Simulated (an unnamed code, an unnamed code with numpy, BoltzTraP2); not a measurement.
# RaF2: Seebeck coefficient, 200 K against p-type doping, fitted and tested on a withheld row

The database entry behind the starting cell is an old determination (1936), so it need not match the best structure at ambient conditions.

System: RaF2, 1 Ra and 2 F in the cell, space group Fm-3m. Cell as run: a = 4.503, b = 4.503, c = 4.503 Å, angles 60.0, 60.0, 60.0°, 3 atoms. From the study “Band extrema and thermoelectric coefficients of RaF2”.

Method: DFT PBE, scalar-relativistic, plane waves, norm-conserving pseudopotentials (unnamed code). Settings shared by all rows: cutoff 1320 eV, Gaussian occupations. Semilocal functionals usually give gaps that are too small, and light masses that are too light along with them. Spin–orbit coupling is left out, which can shift and split bands of the heavier elements. The cell is held at the given size, where this functional leaves a pressure of 1.8 GPa; gaps, masses and elastic constants belong to that cell.

Boltzmann transport in rigid bands with a constant relaxation time, without phonon drag. Mean of the diagonal.

Results; the value marked ? is withheld:

```csv
p-type doping (cm⁻³),"Seebeck coefficient, 200 K (μV/K)"
1.000e17,1045.0
1.000e18,846.6
3.000e18,752.0
1.000e19,648.2
3.000e19,?
1.000e20,450.2
3.000e20,356.2
1.000e21,254.7
```

Q: Fit the rows given and predict the Seebeck coefficient, 200 K at p-type doping = 3.000e19 cm⁻³.

**Law.** For a non-degenerate semiconductor the Seebeck coefficient moves by (k/e) ln 10 = 198 μV/K for each decade of carriers, a straight line in log10 n. Only rows with |S| over 200 μV/K (a picked bound, near the onset of degeneracy) and past any maximum of |S| are used. In symbols, S = c0 + c1 log10 n, with Seebeck coefficient, 200 K in μV/K.

**Fit.** Least squares on 7 rows: the means are 19.1363 for log10 n and 621.843 for the value; the sums about the means are Sxx = 12.325 and Sxy = -2437.43. So c1 = Sxy/Sxx = -197.762 and c0 = 621.843 − c1 × 19.1363 = 4406.28.

```csv
p-type doping (cm⁻³),log10 n,computed,fit,computed − fit
1.000e17,17,1045.0,1044.33,0.67
1.000e18,18,846.6,846.56,0.04
3.000e18,18.477,752.0,752.23,-0.23
1.000e19,19,648.2,648.80,-0.60
1.000e20,20,450.2,451.04,-0.84
3.000e20,20.477,356.2,356.71,-0.51
1.000e21,21,254.7,253.28,1.42
```

The slope is -198 μV/K a decade, 100 % of the non-degenerate 198.

**Prediction.** At p-type doping = 3.000e19 cm⁻³, log10 n = 19.477, so the law predicts 554.47 μV/K. The computed value is 553.6 μV/K, 0.87 below the prediction (0.2 % of it). The row lies between fitted rows, so this is an interpolation. The miss is about equal to the rms residual of the fit, 0.74.

Measured cost of this study's runs, whether or not they are used above (unnamed code, PBE, RaF2, 3 atoms, k-mesh 6×6×6, cutoff 1320 eV), all on 4 threads of Arm Neoverse V2, shared host:

| run | dense mesh | runs | wall time |
| --- | --- | --- | --- |
| SCF | – | 2 | 2 to 2.4 s each |
| SCF, dense-mesh levels and bands, from a saved state | 12×12×12 | 1 | 12 s |
| SCF and states at listed k-points, from a saved state | – | 3 | 3.5 to 11 s each |

Each time is that of one step. Some steps read the files of earlier runs, which need not all be listed here.

[Launcher and loader lines and one remark on files are left out of these logs.]

[Logs are printed without paths, hosts, clocks, repeated set-up lines and the standing remarks that a program may print on its own settings, such as how far it seeks lower states.]

[Hosts, paths, dates, database ids (printed as entryN), source tags and the programs' standing remarks are cut or masked in the printed files.]
